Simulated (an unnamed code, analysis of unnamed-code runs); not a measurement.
# LaSF (P4/nmm), nudged elastic band: V_S hop (4.1 Å) (q = +2), part 3 of 3

How high is the barrier when S changes place in LaSF (P4/nmm)? The case: V_S hop (4.1 Å), charge +2, in a cell of 48 host atoms with 1 S taken out.

unnamed code; plane-wave PAW DFT, r2SCAN; nudged elastic band between two relaxed defect structures at fixed charge in a uniform background.

So far, barrier forward (eV): step 4 (nudged elastic band, charge +2) 2.47.

## Step 5: Single point at the start point, r2SCAN, denser k-mesh

Three single points on a mesh of more k-points (start, top, end) test the sampling. The start is shown; top and end are run alike.

This step: plane-wave PAW DFT, r2SCAN; single point of a defect supercell on a structure of the r2SCAN path.

The input, qp2.start.mesh/input.yaml:

```yaml
crystal:
  lattice:
    - [8.10939414, 0.0, 0.0]
    - [0.0, 8.10939414, 0.0]
    - [0.0, 0.0, 13.94175398]
  atoms:
    - { symbol: La, position: [-0.00014398, 0.25013515, 0.38422842] }
    - { symbol: La, position: [0.24940445, -0.00033367, 0.11522456] }
[... 4 atom lines left out ...]
    - { symbol: La, position: [-0.00015026, 0.25011987, 0.88142614] }
[... 2 atom lines left out ...]
    - { symbol: S, position: [-0.00014876, 0.25013362, 0.67038776] }
[... 1 atom line left out ...]
    - { symbol: F, position: [-0.00013114, -0.00249518, 0.49871171] }
[... 11 atom lines left out ...]
    - { symbol: F, position: [-0.00014081, 0.50271945, 0.49871932] }
[... 6 atom lines left out ...]
    - { symbol: La, position: [0.49985441, 0.25011356, 0.90104033] }
    - { symbol: La, position: [0.7587562, -0.00880143, 0.61070572] }
    - { symbol: S, position: [0.73839696, 0.01158575, 0.81868507] }
    - { symbol: F, position: [0.73262183, 0.25010693, 0.51417372] }
    - { symbol: F, position: [0.4998739, 0.01658585, 0.51386673] }
[... 7 atom lines left out ...]
    - { symbol: La, position: [0.7587382, 0.50901798, 0.61071275] }
    - { symbol: S, position: [0.73837812, 0.48864295, 0.81868895] }
[... 2 atom lines left out ...]
    - { symbol: F, position: [0.49986612, 0.48359935, 0.51391476] }
total_charge: 2
basis:
  ecutwfc: 500
  xc_grid: 2
hamiltonian:
  xc: r2scan
kpoints:
  mp_grid: { grid: [2, 2, 2], shift: [0.5, 0.5, 0.5] }
scf:
  occupations: { method: fixed }
  max_iter: 100
output:
  forces: true
  eigenvalues: true
checkpoint:
  write: "../qp2.start.mesh.run"
  compress: false
  write_wavefunctions: false
  write_every: 100000
```

Started as:

```bash
dft run input.yaml --threads 8 --pin off --max-ram 14131MiB --backend cpu --events-out ev --progress --plain --runs-dir out
```

Numbers of over 12 decimals in the logs are rounded to 6 here.

What it wrote:

```text
[...]
Crystal: 47 atoms, lattice volume = 916.841 Å³
Basis set: ecut = 500 eV, 23179 PW (Γ), exchange–correlation on 120×120×216 points (8 copies of the dense FFT grid, shifted against one another)
Bands: 235, of which v1, the nominal top of the filled ones, is band 188 counted from 1 (187 counted from 0)
Symmetry: 1 space group operations
[...]
k-points: 4 of 8 (time reversal used)
[...]
SCF iter   1: F=—  HF=-126915.404876 eV  |F-HF|=—  |Δ(HF+E_count)|=         —  Δρ=2.00e-2  dr2=4.04e0  dr2_τ=9.20e-1  ethr=1.77e-3  ⟨swp⟩=6.0  Hψ=3716  notcnv=0  defer=176
[...]
SCF iter   3: F=—  HF=-126915.247319 eV  |F-HF|=—  |Δ(HF+E_count)|=   3.33e-2  Δρ=2.76e-3  dr2=9.92e-2  dr2_τ=4.55e-3  ethr=8.89e-5  ⟨swp⟩=3.0  Hψ=1472  notcnv=0  defer=112
[...]
Internal energy: -126915.234957 eV  (E = F + TS)
E sigma→0 (E₀):  -126915.234957 eV
Fermi energy:    8.629273 eV
[...]
--- Forces (eV/Å), atoms counted from 1 ---
  atom   1  La     0.00016093    -0.00120402    -0.10912159
  atom   2  La     0.00310056     0.00284579     0.06259920
  [... 4 atoms left out ...]
  atom   7  La     0.00045537     0.00070667    -0.03799981
  [... 2 atoms left out ...]
  atom  10  S      0.00031070    -0.00064642    -0.00507188
  [... 20 atoms left out ...]
  atom  31  La     0.00003594     0.00042535     0.15517665
  atom  32  La    -0.08924515     0.08949717     0.02418241
  atom  33  S      0.04442380    -0.04454296    -0.07886777
  atom  34  F      0.00539295     0.00009482    -0.02127480
  atom  35  F     -0.00012470    -0.00419879    -0.01973091
  [... 7 atoms left out ...]
  atom  43  La    -0.08856961    -0.08834436     0.02442450
  atom  44  S      0.04469357     0.04507514    -0.07943108
  [... 2 atoms left out ...]
  atom  47  F     -0.00003839     0.00417284    -0.01978011
  max |Σ_I F_I| component: 1.08e-2 eV/Å
--- Band table (eV) ---
[...]
[... further k-points left out ...]
[key lines of the parts left out:]
SCF converged after 10 iterations
Free energy (F): -126915.234957 eV
```

Elapsed: 84 s, on 8 threads of Arm Neoverse N1, shared host; peak memory 5.5 GiB.

Read from the output:

```yaml
free_energy: -126915.2350 eV
```

## Step 6: Barrier from single points, r2SCAN, denser k-mesh

Analysis of the runs above: barrier from r2SCAN single points on the r2SCAN path.

It gives:

```
barrier forward  : 2.824 eV
barrier backward : 2.824 eV
end less start   : -7.10e-4 eV
```

This gives 2.824 eV against the band's 2.472 eV (backward 2.824 against 2.472 eV), so the sampling matters here.

## Step 7: Band with another choice: loose force tolerance

A loose tolerance shows how early the barrier settles.

This step: plane-wave PAW DFT, r2SCAN; nudged elastic band between two relaxed defect structures at fixed charge in a uniform background.

The input, qp2.try0/input.yaml:

```yaml
crystal:
  lattice:
    - [8.10939414, 0.0, 0.0]
    - [0.0, 8.10939414, 0.0]
    - [0.0, 0.0, 13.94175398]
  atoms:
    - { symbol: La, position: [-0.00014398, 0.25013515, 0.38422842] }
    - { symbol: La, position: [0.24940445, -0.00033367, 0.11522456] }
    - { symbol: S, position: [0.25206953, 0.00240904, 0.32882972] }
    - { symbol: S, position: [-0.00014034, 0.25012782, 0.17481907] }
    - { symbol: F, position: [0.24537412, 0.25013595, 0.0009174] }
    - { symbol: F, position: [-0.00014388, -0.0017903, -0.00644828] }
    - { symbol: La, position: [-0.00015026, 0.25011987, 0.88142614] }
    - { symbol: La, position: [0.24097086, -0.00880923, 0.61070098] }
    - { symbol: S, position: [0.26131753, 0.01159484, 0.81867927] }
    - { symbol: S, position: [-0.00014876, 0.25013362, 0.67038776] }
    - { symbol: F, position: [0.26714151, 0.25010152, 0.51419482] }
    - { symbol: F, position: [-0.00013114, -0.00249518, 0.49871171] }
    - { symbol: La, position: [-0.00013643, 0.75009383, 0.37953433] }
    - { symbol: La, position: [0.24941537, 0.5005862, 0.115228] }
    - { symbol: S, position: [0.25211563, 0.49783859, 0.32882962] }
    - { symbol: S, position: [-0.00013499, 0.75010521, 0.17178021] }
    - { symbol: F, position: [0.2479377, 0.75011249, -0.00645205] }
    - { symbol: F, position: [-0.000132, 0.5020484, -0.00645956] }
    - { symbol: La, position: [-0.00014269, 0.75013094, 0.88497581] }
    - { symbol: La, position: [0.24097971, 0.50900574, 0.61071106] }
    - { symbol: S, position: [0.26134328, 0.48864533, 0.81868715] }
    - { symbol: S, position: [-0.00014696, 0.75012548, 0.67400402] }
    - { symbol: F, position: [0.24708643, 0.75010336, 0.49873069] }
    - { symbol: F, position: [-0.00014081, 0.50271945, 0.49871932] }
    - { symbol: La, position: [0.49987018, 0.2501114, 0.38461855] }
    - { symbol: La, position: [0.75031363, -0.00033641, 0.11522456] }
    - { symbol: S, position: [0.74766532, 0.0023895, 0.32882408] }
    - { symbol: S, position: [0.49985907, 0.25009625, 0.17122559] }
    - { symbol: F, position: [0.75433166, 0.25012259, 0.00092441] }
    - { symbol: F, position: [0.49984944, -0.00433979, 0.00092588] }
    - { symbol: La, position: [0.49985441, 0.25011356, 0.90104033] }
    - { symbol: La, position: [0.7587562, -0.00880143, 0.61070572] }
    - { symbol: S, position: [0.73839696, 0.01158575, 0.81868507] }
    - { symbol: F, position: [0.73262183, 0.25010693, 0.51417372] }
    - { symbol: F, position: [0.4998739, 0.01658585, 0.51386673] }
    - { symbol: La, position: [0.49985948, 0.75015707, 0.38436495] }
    - { symbol: La, position: [0.75031599, 0.50058432, 0.11523232] }
    - { symbol: S, position: [0.74761303, 0.49785132, 0.32882993] }
    - { symbol: S, position: [0.49985895, 0.75011226, 0.17486074] }
    - { symbol: F, position: [0.7517687, 0.75012597, -0.00644732] }
    - { symbol: F, position: [0.49986547, 0.50456898, 0.00092898] }
    - { symbol: La, position: [0.49985692, 0.75012204, 0.88144669] }
    - { symbol: La, position: [0.7587382, 0.50901798, 0.61071275] }
    - { symbol: S, position: [0.73837812, 0.48864295, 0.81868895] }
    - { symbol: S, position: [0.49986265, 0.75016347, 0.67043606] }
    - { symbol: F, position: [0.75263769, 0.75010396, 0.49873061] }
    - { symbol: F, position: [0.49986612, 0.48359935, 0.51391476] }
total_charge: 2
basis:
  ecutwfc: 500
  xc_grid: 2
hamiltonian:
  xc: r2scan
kpoints:
  mp_grid: { grid: [1, 1, 1] }
scf:
  occupations: { method: fixed }
  max_iter: 100
output:
  forces: true
neb:
  images: 5
  f_tol: 0.3
  climbing: true
  initial_path: linear
  max_iterations: 30
  order_check: false
  final_atoms:
    - { symbol: La, position: [-0.00058958, 0.2501191, 0.38452801] }
    - { symbol: La, position: [0.24990072, -0.00034378, 0.11527178] }
[... 4 atom lines left out ...]
    - { symbol: La, position: [-0.00056381, 0.25012373, 0.90116477] }
[... 2 atom lines left out ...]
    - { symbol: S, position: [-0.50057363, 0.25011652, 0.67034644] }
[... 1 atom line left out ...]
    - { symbol: F, position: [-0.00058621, 0.01647092, 0.51384325] }
[... 11 atom lines left out ...]
    - { symbol: F, position: [-0.00057812, 0.48381224, 0.51380864] }
[... 6 atom lines left out ...]
    - { symbol: La, position: [0.49942419, 0.25010993, 0.88151917] }
    - { symbol: La, position: [0.74061357, -0.00871924, 0.61068294] }
    - { symbol: S, position: [0.76093283, 0.01163724, 0.8186643] }
    - { symbol: F, position: [0.76671214, 0.25013565, 0.51417768] }
    - { symbol: F, position: [0.49942263, -0.00248965, 0.49862602] }
[... 7 atom lines left out ...]
    - { symbol: La, position: [0.7406115, 0.50896222, 0.61069863] }
    - { symbol: S, position: [0.76090174, 0.48863464, 0.81868132] }
[... 2 atom lines left out ...]
    - { symbol: F, position: [0.49943357, 0.50268226, 0.49861887] }
```

What it wrote:

```text
[...]
parallel-image band execution: 5 concurrent image workers
NEB image 0
Crystal: 47 atoms, lattice volume = 916.841 Å³
Basis set: ecut = 500 eV, 23179 PW (Γ), exchange–correlation on 120×120×216 points (8 copies of the dense FFT grid, shifted against one another)
Bands: 235, of which v1, the nominal top of the filled ones, is band 188 counted from 1 (187 counted from 0)
Symmetry: 1 space group operations
k-points: 1
[...]
SCF iter   1: F=-126911.866908 eV  HF=-126914.479549 eV  |F-HF|=2.61e0  |Δ(HF+E_count)|=         —  Δρ=2.02e-2  dr2=4.20e0  dr2_τ=9.37e-1  ethr=1.77e-3  ⟨swp⟩=5.0  Hψ=893  notcnv=0  defer=44
[...]
SCF iter  10: F=-126914.289061 eV  HF=-126914.289061 eV  |F-HF|=6.32e-9  |Δ(HF+E_count)|=   8.56e-8  Δρ=1.39e-6  dr2=2.23e-8  dr2_τ=1.53e-9  ethr=2.66e-11  ⟨swp⟩=5.0  Hψ=804  notcnv=0
SCF 1 converged in 10 iterations: F = -126914.289061 eV  dr2 = 2.23e-8
[...]
NEB image 6
[...]
SCF 2 converged in 10 iterations: F = -126914.289026 eV  dr2 = 2.65e-8
[...]
NEB end point (image 0): max|allowed force component| = 1.200e-2 eV/Å (the criterion of neb.relax_end_points is 6.000e-2)
NEB end point (image 6): max|allowed force component| = 1.146e-2 eV/Å (the criterion of neb.relax_end_points is 6.000e-2)
NEB image 1
[...]
SCF 3 converged in 10 iterations: F = -126913.080586 eV  dr2 = 7.14e-8
NEB image 2
[...]
- { symbol: F, position: [0.249638, 0.250122, -0.004215] }
    - { symbol: F, position: [0.006036, 0.003968, -0.004506] }
    - { symbol: La, position: [-0.009959, 0.250122, 0.884916] }
    - { symbol: La, position: [0.249649, -0.016951, 0.606494] }
    - { symbol: S, position: [0.249648, 0.027525, 0.807486] }
    - { symbol: S, position: [-0.250350, 0.250118, 0.718432] }
    - { symbol: F, position: [0.249706, 0.250117, 0.528759] }
    - { symbol: F, position: [-0.001219, 0.014719, 0.508672] }
    - { symbol: La, position: [-0.000255, 0.750112, 0.376913] }
    - { symbol: La, position: [0.249640, 0.495846, 0.114098] }
    - { symbol: S, position: [0.249642, 0.493473, 0.330588] }
    - { symbol: S, position: [0.004748, 0.750117, 0.171667] }
    - { symbol: F, position: [0.249637, 0.750122, -0.004925] }
    - { symbol: F, position: [0.006035, 0.496271, -0.004505] }
    - { symbol: La, position: [0.002631, 0.750120, 0.886192] }
    - { symbol: La, position: [0.249652, 0.517187, 0.606494] }
    - { symbol: S, position: [0.249649, 0.472728, 0.807489] }
    - { symbol: S, position: [0.007457, 0.750118, 0.669994] }
    - { symbol: F, position: [0.249630, 0.750118, 0.494696] }
    - { symbol: F, position: [-0.001218, 0.485522, 0.508667] }
[...]
- { symbol: La, position: [0.499526, 0.750120, 0.376906] }
    - { symbol: La, position: [0.749635, 0.501815, 0.113079] }
    - { symbol: S, position: [0.749635, 0.502043, 0.324683] }
    - { symbol: S, position: [0.494518, 0.750122, 0.171666] }
    - { symbol: F, position: [0.749633, 0.750121, 0.009153] }
    - { symbol: F, position: [0.493249, 0.496276, -0.004502] }
    - { symbol: La, position: [0.496655, 0.750123, 0.886194] }
    - { symbol: La, position: [0.749647, 0.521648, 0.611415] }
    - { symbol: S, position: [0.749644, 0.538126, 0.830470] }
    - { symbol: S, position: [0.491832, 0.750118, 0.669992] }
    - { symbol: F, position: [0.749660, 0.750115, 0.489036] }
    - { symbol: F, position: [0.500499, 0.485552, 0.508668] }
[key lines of the parts left out:]
SCF converged after 2 iterations
Free energy (F): -126911.781496 eV
Fermi energy:    9.585228 eV
```

Elapsed: 9.8 min, on 8 threads; peak memory 5.8 GiB.

The run converged with other settings, drawn as a test and not checked for convergence; the results below rest on the first set.

What was changed: loose force tolerance.

Its highest image lies 2.51 eV above the start; the sound band gave 2.47 eV.

## Step 8: What came out

```yaml
barrier_forward: 2.47 eV
barrier_backward: 2.47 eV
end_less_start: 0.00 eV
hop_length: 4.06 Å
band_iterations_as_the_log_counts_them: 8
barrier_from_single_points_r2scan_denser_k_mesh: 2.82 eV
```

In words: The top of the band lies 2.47 eV above the start and 2.47 eV above the end, which are alike in energy and neighbours. On the mesh of more k-points the top lies 2.82 eV above the start and 2.82 eV above the end, so the band's own sampling is not converged. At the top S10 stands 2.67 Å from its nearest La, 0.28 Å closer than at the start. The order of the top as a saddle was not checked for all atoms, so a bent path could be lower. No image-charge correction is applied; it largely cancels along a path if the charge stays localised alike. Keep in mind: sampling at the zone centre alone can move energies of charged and open-shell states by tenths of an eV or more in cells of this size; periodic copies of the defect are only 8.1 Å apart; spin–orbit coupling, which can matter with heavy atoms, is left out.

[Logs are printed without paths, hosts, clocks, repeated set-up lines and the standing remarks that a program may print on its own settings, such as how far it seeks lower states.]

[Hosts, paths, dates, database ids (printed as entryN), source tags and the programs' standing remarks are cut or masked in the printed files.]
